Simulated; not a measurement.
# V_K in K2TiF6 (P-3m1): charge-transition levels and formation energies

Aim: at which Fermi levels does V_K in K2TiF6 (P-3m1) change its charge? The model is a cell of 36 host atoms with 1 K taken out.

Main program and level: unnamed code; place-levels on HSE06 runs: charge-transition levels and formation energies with image-charge correction and potential alignment at the atomic sites.

In doubt: the hybrid run may have settled on a false gap or state (in some of the runs), so the values of those runs are not to be relied on.

## (1) The structure

The cell holds 35 atoms: 7 K, 4 Ti and 24 F. Its edges and angles: a = 10.925 Å, b = 10.925 Å, c = 7.356 Å, α = 105.5°, β = 105.5°, γ = 129.8°. It derives from K2TiF6 (space group P-3m1). Nearest the centre at fractional (0.683, 0.517, 0.500): F30 at 2.81 Å, F24 at 2.81 Å, F34 at 2.81 Å, F23 at 2.88 Å, F13 at 2.88 Å, F19 at 2.88 Å, F16 at 2.88 Å, F15 at 2.88 Å.

The host's dielectric constants go in as inputs: (2.35, 2.35, 2.30) for the electrons alone, (9.46, 9.46, 10.69) with the ions, from a response run on this crystal (DFPT, PBEsol) at that run's own cell.

The cell's shortest repeat is 7.4 Å.

## (2) Charge states

A transition level is the Fermi level at which two charge states cost the same, so each charge needs its own total energy.

The cell holds 1 electron more than the neutral one, with a uniform background that keeps it neutral on the whole.

One state's input; the others differ in charge, spin, start and seed, and in occupations where the table says so.

Input file qm1.ideal/input.yaml:

```yaml
crystal:
  lattice:
    - [-8.56710139, 4.94621829, 4.63539788]
    - [8.56710139, -4.94621829, 4.63539788]
    - [2.85570046, 4.94621829, -4.63539788]
  atoms:
    - { symbol: K, position: [0.183239, 0.016573, 0.5] }
    - { symbol: K, position: [0.183239, 0.516573, 0.0] }
    - { symbol: K, position: [0.683239, 0.016573, 0.0] }
    - { symbol: K, position: [0.683239, 0.516573, 0.5] }
    - { symbol: K, position: [0.316761, 0.483427, 0.5] }
    - { symbol: K, position: [0.316761, 0.983427, 0.0] }
    - { symbol: K, position: [0.816761, 0.483427, 0.0] }
    - { symbol: K, position: [0.816761, 0.983427, 0.5] }
    - { symbol: Ti, position: [0.0, 0.0, 0.0] }
    - { symbol: Ti, position: [0.0, 0.5, 0.5] }
    - { symbol: Ti, position: [0.5, 0.0, 0.5] }
    - { symbol: Ti, position: [0.5, 0.5, 0.0] }
    - { symbol: F, position: [0.465813, 0.044348, 0.735607] }
    - { symbol: F, position: [0.465813, 0.544348, 0.235607] }
    - { symbol: F, position: [0.965813, 0.044348, 0.235607] }
    - { symbol: F, position: [0.965813, 0.544348, 0.735607] }
    - { symbol: F, position: [0.465813, 0.308741, 0.0] }
    - { symbol: F, position: [0.465813, 0.808741, 0.5] }
    - { symbol: F, position: [0.965813, 0.308741, 0.5] }
    - { symbol: F, position: [0.965813, 0.808741, 0.0] }
    - { symbol: F, position: [0.230206, 0.308741, 0.764393] }
    - { symbol: F, position: [0.230206, 0.808741, 0.264393] }
    - { symbol: F, position: [0.730206, 0.308741, 0.264393] }
    - { symbol: F, position: [0.730206, 0.808741, 0.764393] }
    - { symbol: F, position: [0.269794, 0.191259, 0.235607] }
    - { symbol: F, position: [0.269794, 0.691259, 0.735607] }
    - { symbol: F, position: [0.769794, 0.191259, 0.735607] }
    - { symbol: F, position: [0.769794, 0.691259, 0.235607] }
    - { symbol: F, position: [0.034187, 0.455652, 0.264393] }
    - { symbol: F, position: [0.034187, 0.955652, 0.764393] }
    - { symbol: F, position: [0.534187, 0.455652, 0.764393] }
    - { symbol: F, position: [0.534187, 0.955652, 0.264393] }
    - { symbol: F, position: [0.034187, 0.191259, 0.0] }
    - { symbol: F, position: [0.034187, 0.691259, 0.5] }
    - { symbol: F, position: [0.534187, 0.191259, 0.5] }
    - { symbol: F, position: [0.534187, 0.691259, 0.0] }
  supercell: [1, 1, 1]
  defects: [{ vacancy: 3 }]
total_charge: -1
basis:
  ecutwfc: 420
  xc_grid: 2
hamiltonian:
  xc: pbesol
kpoints:
  mp_grid: { grid: [1, 1, 1] }
scf:
  occupations: { method: fermi_dirac, width: 0.01 }
  max_iter: 60
output:
  forces: true
  charged_corrections:
    epsilon: [2.35, 2.35, 2.3]
    static_epsilon: [9.46, 9.46, 10.69]
    defect_position: [0.683239, 0.516572, 0.5]
  eigenvalues: true
checkpoint:
  write: "../qm1.ideal.run"
  compress: false
  write_wavefunctions: false
  write_every: 100000
```

Command:

```
dft run input.yaml --threads 4 --pin off --max-ram 9420MiB --backend cpu --events-out ev --progress --plain --runs-dir out
```

Exact exchange opens the gap and lessens the self-interaction that spreads bound carriers; this run is a single point, since a relaxation would cost many times more.

The run of this state that the levels use, under HSE06:

Input file qm1.hyb/input.yaml:

```yaml
crystal:
  checkpoint: "../qm1.relax.run"
  host: checkpoint
total_charge: -1
basis:
  ecutwfc: 420
  xc_grid: 2
hamiltonian:
  xc: hse06
kpoints:
  mp_grid: { grid: [1, 1, 1] }
scf:
  occupations: { method: fixed }
  max_iter: 60
output:
  forces: true
  charged_corrections:
    epsilon: [2.35, 2.35, 2.3]
    static_epsilon: [9.46, 9.46, 10.69]
    defect_position: [0.683239, 0.516572, 0.5]
  eigenvalues: true
  eigenstates: { localisation: true }
  populations: true
checkpoint:
  read: "../qm1.relax.run"
  write: "../qm1.hyb.run"
  compress: false
  write_wavefunctions: false
  write_every: 100000
```

First single points under PBEsol at the zone centre alone; times on 4 threads of Arm Neoverse V1, shared host:

```
charge  moment (μB)  occupations    outcome   time
    −1            0  fermi-dirac  converged  4.2 s
     0            1  fermi-dirac  converged   16 s
```

Relaxations under PBEsol at the zone centre alone; times on 4 threads of Arm Neoverse V1, shared host:

```
charge  moment (μB)  occupations    outcome  steps  largest displacement against the far atoms (Å)     time
    −1            0        fixed  converged      6                                            0.24     16 s
     0            1        fixed  converged      7                                            0.24  1.7 min
```

Single points under HSE06 at the zone centre alone; times on 4 threads of Arm Neoverse V1, shared host:

```
charge  moment (μB)  occupations    outcome     time
    −1            0        fixed  converged     48 s
     0            1        fixed  converged  9.7 min
```

Distances (Å) from the ideal centre to the nearest atoms after relaxation with PBEsol:

```
charge  moment (μB)      1.      2.      3.      4.      5.      6.
    −1            0  F 2.86  F 2.86  F 2.87  F 2.94  F 2.95  F 2.97
     0            1  F 2.87  F 2.88  F 2.88  F 2.92  F 2.94  F 2.96
```

## (3) Levels against the band edges, PBEsol, the zone centre alone

Input file levels.ideal.yaml:

```yaml
host:
  run: host.ideal.run
  levels_from: { run: edges.ideal.run }
states: [qm1.ideal.run, q0_M1.ideal.run]
chemical_potentials:
  K:
    energy: -1516.029766
    dataset: <sha256 of the dataset>
```

Command:

```
dft place-levels levels.ideal.yaml -- --threads 4 --pin off --max-ram 9420MiB
```

The program printed:

```text
(0/-1) 0.953 eV above the valence edge, 4.053 eV under the conduction edge; its two readings part by 0.071 eV
formation energy of charge 0: +7.245 eV with the Fermi level at the valence edge
formation energy of charge -1: +8.199 eV with the Fermi level at the valence edge
  edges by pbesol of host.levels_from (edges.ideal.run), its mesh sampled to repeats of 27.81 Å (the valence edge +0.007 eV and the conduction edge -0.005 eV from those of the host's own run), gap 5.007 eV; the host is sampled to repeats of 7.36 Å
[... the lines on each state left out ...]
```

Run time: 0.1 s. Hardware: 4 threads of Arm Neoverse V1, shared host.

Under PBEsol the gap is 5.01 eV, (0/−1) 0.95 eV.

## (4) place-levels, PBEsol, the zone centre alone

levels.relax.yaml is levels.ideal.yaml with these lines changed:

```diff
-  run: host.ideal.run
-  levels_from: { run: edges.ideal.run }
-states: [qm1.ideal.run, q0_M1.ideal.run]
+  run: host.relax.run
+  levels_from: { run: edges.relax.run }
+states: [qm1.relax.run, q0_M1.relax.run]
```

Command:

```
dft place-levels levels.relax.yaml -- --threads 4 --pin off --max-ram 9420MiB
```

The program printed:

```text
(0/-1) 0.129 eV above the valence edge, 4.877 eV under the conduction edge
formation energy of charge 0: +7.030 eV with the Fermi level at the valence edge
formation energy of charge -1: +7.160 eV with the Fermi level at the valence edge
  edges by pbesol of host.levels_from (edges.relax.run), its mesh sampled to repeats of 27.81 Å (the valence edge +0.007 eV and the conduction edge -0.005 eV from those of the host's own run), gap 5.007 eV; the host is sampled to repeats of 7.36 Å
[... the lines on each state left out ...]
```

Elapsed: 0.1 s, on 4 threads of Arm Neoverse V1, shared host.

Under PBEsol the gap is 5.01 eV, (0/−1) 0.13 eV.

## (5) Levels against the band edges, PBEsol, one point at (¼, ¼, ¼)

The energy is taken again at one point at (¼, ¼, ¼), on the same structure.

qm1.quarter/input.yaml, as its differences from qm1.hyb/input.yaml of step 2:

```diff
@@ -8,5 +8,5 @@
 hamiltonian:
-  xc: hse06
+  xc: pbesol
 kpoints:
-  mp_grid: { grid: [1, 1, 1] }
+  mp_grid: { grid: [1, 1, 1], shift: [0.25, 0.25, 0.25] }
 scf:
@@ -25,3 +25,3 @@
   read: "../qm1.relax.run"
-  write: "../qm1.hyb.run"
+  write: "../qm1.quarter.run"
   compress: false
```

Run time: 7.2 s. Hardware: 4 threads; peak memory 0.91 GiB.

Input file levels.quarter.yaml:

```yaml
host:
  run: host.quarter.run
  levels_from: { run: edges.quarter.run }
states: [qm1.quarter_smeared.run, q0_M1.quarter_smeared.run]
geometry_from:
  qm1.quarter_smeared.run: qm1.relax.run
  q0_M1.quarter_smeared.run: q0_M1.relax.run
  host.quarter.run: host.relax.run
chemical_potentials:
  K:
    energy: -1516.029766
    dataset: <sha256 of the dataset>
```

Command:

```
dft place-levels levels.quarter.yaml -- --threads 4 --pin off --max-ram 9420MiB
```

The program printed:

```text
(0/-1) 0.131 eV above the valence edge, 4.876 eV under the conduction edge
formation energy of charge 0: +7.036 eV with the Fermi level at the valence edge
formation energy of charge -1: +7.167 eV with the Fermi level at the valence edge
  edges by pbesol of host.levels_from (edges.quarter.run), its mesh sampled to repeats of 27.81 Å (the valence edge +0.011 eV and the conduction edge -0.036 eV from those of the host's own run), gap 5.007 eV; the host is sampled to repeats of 11.42 Å
[... the lines on each state left out ...]
```

The job ended after 0.16 s (4 threads).

Under PBEsol the gap is 5.01 eV, (0/−1) 0.13 eV; the stage before (PBEsol, at other k-points) gave a gap of 5.01 eV and levels within 0.00 eV of these.

## (6) What a wrong or other choice does

In this try the input is made faulty on purpose, to show what that does.

A choice is tested by changing it alone.

levels.quarter.try.yaml is levels.quarter.yaml with these lines changed:

```diff
+epsilon: 1.0001
+static_epsilon: 1.0001
```

Command:

```
dft place-levels levels.quarter.try.yaml -- --threads 4 --pin off --max-ram 9420MiB
```

The program printed:

```text
(0/-1) 1.461 eV above the valence edge, 3.546 eV under the conduction edge
formation energy of charge 0: +7.036 eV with the Fermi level at the valence edge
formation energy of charge -1: +8.497 eV with the Fermi level at the valence edge
[...]
[... the lines on each state left out ...]
```

Elapsed: 0.16 s, on 4 threads of Arm Neoverse V1, shared host.

The change: no screening of the image charge.

Levels in eV above the valence top; the changed ones are not the defect's:

```
           gap (eV)  (0/−1)
  changed      5.01    1.46
as set up      5.01    0.13
```

The largest shift is 1.33 eV.

## (7) Levels against the band edges, PBEsol, a 2×2×2 shifted mesh

The energy is taken again at a 2×2×2 shifted mesh, on the same structure.

Input file qm1.mesh/input.yaml:

```yaml
crystal:
  checkpoint: "../qm1.relax.run"
  host: checkpoint
total_charge: -1
basis:
  ecutwfc: 420
  xc_grid: 2
hamiltonian:
  xc: pbesol
kpoints:
  mp_grid: { grid: [2, 2, 2], shift: [0.5, 0.5, 0.5] }
scf:
  occupations: { method: fixed }
  max_iter: 60
output:
  forces: true
  charged_corrections:
    epsilon: [2.35, 2.35, 2.3]
    static_epsilon: [9.46, 9.46, 10.69]
    defect_position: [0.683239, 0.516572, 0.5]
  eigenvalues: true
checkpoint:
  read: "../qm1.relax.run"
  write: "../qm1.mesh.run"
  compress: false
  write_wavefunctions: false
  write_every: 100000
```

The job ended after 23 s (4 threads; peak memory 1.9 GiB; 88 s of CPU time).

Input file levels.mesh.yaml:

```yaml
host:
  run: host.mesh.run
  levels_from: { run: edges.mesh.run }
states: [qm1.mesh_smeared.run, q0_M1.mesh_smeared.run]
geometry_from:
  qm1.mesh_smeared.run: qm1.relax.run
  q0_M1.mesh_smeared.run: q0_M1.relax.run
  host.mesh.run: host.relax.run
chemical_potentials:
  K:
    energy: -1516.029766
    dataset: <sha256 of the dataset>
```

Command:

```
dft place-levels levels.mesh.yaml -- --threads 4 --pin off --max-ram 9420MiB
```

The program printed:

```text
(0/-1) 0.136 eV above the valence edge, 4.871 eV under the conduction edge
formation energy of charge 0: +7.030 eV with the Fermi level at the valence edge
formation energy of charge -1: +7.165 eV with the Fermi level at the valence edge
  edges by pbesol of host.levels_from (edges.mesh.run), its mesh sampled to repeats of 27.81 Å (the valence edge +0.009 eV and the conduction edge -0.025 eV from those of the host's own run), gap 5.007 eV; the host is sampled to repeats of 18.54 Å
[... the lines on each state left out ...]
```

Wall time 0.15 s (4 threads).

Under PBEsol the gap is 5.01 eV, (0/−1) 0.14 eV.

## (8) A changed set-up

The levels are placed again with one choice changed, to see how much they rest on it.

levels.mesh.try.yaml is levels.mesh.yaml with these lines changed:

```diff
+defect_position:
+  qm1.mesh_smeared.run: [0.9832, 0.8166, 0.8]
```

Command:

```
dft place-levels levels.mesh.try.yaml -- --threads 4 --pin off --max-ram 9420MiB
```

The program printed:

```text
(0/-1) 0.144 eV above the valence edge, 4.863 eV under the conduction edge
formation energy of charge 0: +7.030 eV with the Fermi level at the valence edge
formation energy of charge -1: +7.174 eV with the Fermi level at the valence edge
[...]
[... the lines on each state left out ...]
```

It took 0.15 s on 4 threads of Arm Neoverse V1, shared host.

The change: the charge placed away from the defect.

Levels in eV above the valence top; the changed ones are not the defect's:

```
           gap (eV)  (0/−1)
  changed      5.01    0.14
as set up      5.01    0.14
```

The largest shift is 0.01 eV.

## (9) Placing the levels, PBEsol, a 2×2×2 Γ-centred mesh

The energy is taken again at a 2×2×2 Γ-centred mesh, on the same structure.

qm1.mesh0/input.yaml, as its differences from qm1.mesh/input.yaml of step 7:

```diff
@@ -10,3 +10,3 @@
 kpoints:
-  mp_grid: { grid: [2, 2, 2], shift: [0.5, 0.5, 0.5] }
+  mp_grid: { grid: [2, 2, 2] }
 scf:
@@ -23,3 +23,3 @@
   read: "../qm1.relax.run"
-  write: "../qm1.mesh.run"
+  write: "../qm1.mesh0.run"
   compress: false
```

Wall time 20 s (4 threads); peak memory 2.2 GiB.

Input file levels.mesh0.yaml:

```yaml
host:
  run: host.mesh0.run
  levels_from: { run: edges.mesh0.run }
states: [qm1.mesh0.run, q0_M1.mesh0.run]
geometry_from:
  qm1.mesh0.run: qm1.relax.run
  q0_M1.mesh0.run: q0_M1.relax.run
  host.mesh0.run: host.relax.run
chemical_potentials:
  K:
    energy: -1516.029766
    dataset: <sha256 of the dataset>
```

Command:

```
dft place-levels levels.mesh0.yaml -- --threads 4 --pin off --max-ram 9420MiB
```

The program printed:

```text
(0/-1) 0.123 eV above the valence edge, 4.884 eV under the conduction edge
formation energy of charge 0: +7.042 eV with the Fermi level at the valence edge
formation energy of charge -1: +7.165 eV with the Fermi level at the valence edge
[...]
[... the lines on each state left out ...]
```

Run time: 0.15 s. Hardware: 4 threads.

Under PBEsol the gap is 5.01 eV, (0/−1) 0.12 eV.

(Part 1 of 2 ends here.)

[Logs are printed without paths, hosts, clocks, repeated set-up lines and the standing remarks that a program may print on its own settings, such as how far it seeks lower states.]

[Hosts, paths, dates, database ids (printed as entryN), source tags and the programs' standing remarks are cut or masked in the printed files.]

[Where a table of states has a column of steps, it counts the stored structures, which are thinned; the runs took as many ionic steps or more.]

[A defect's name tells the site on which it was built; relaxed atoms can leave that site.]

[For some hosts the program warned that the k-mesh of the response run may be too coarse for force constants and the static dielectric constant; such warnings are not shown here.]
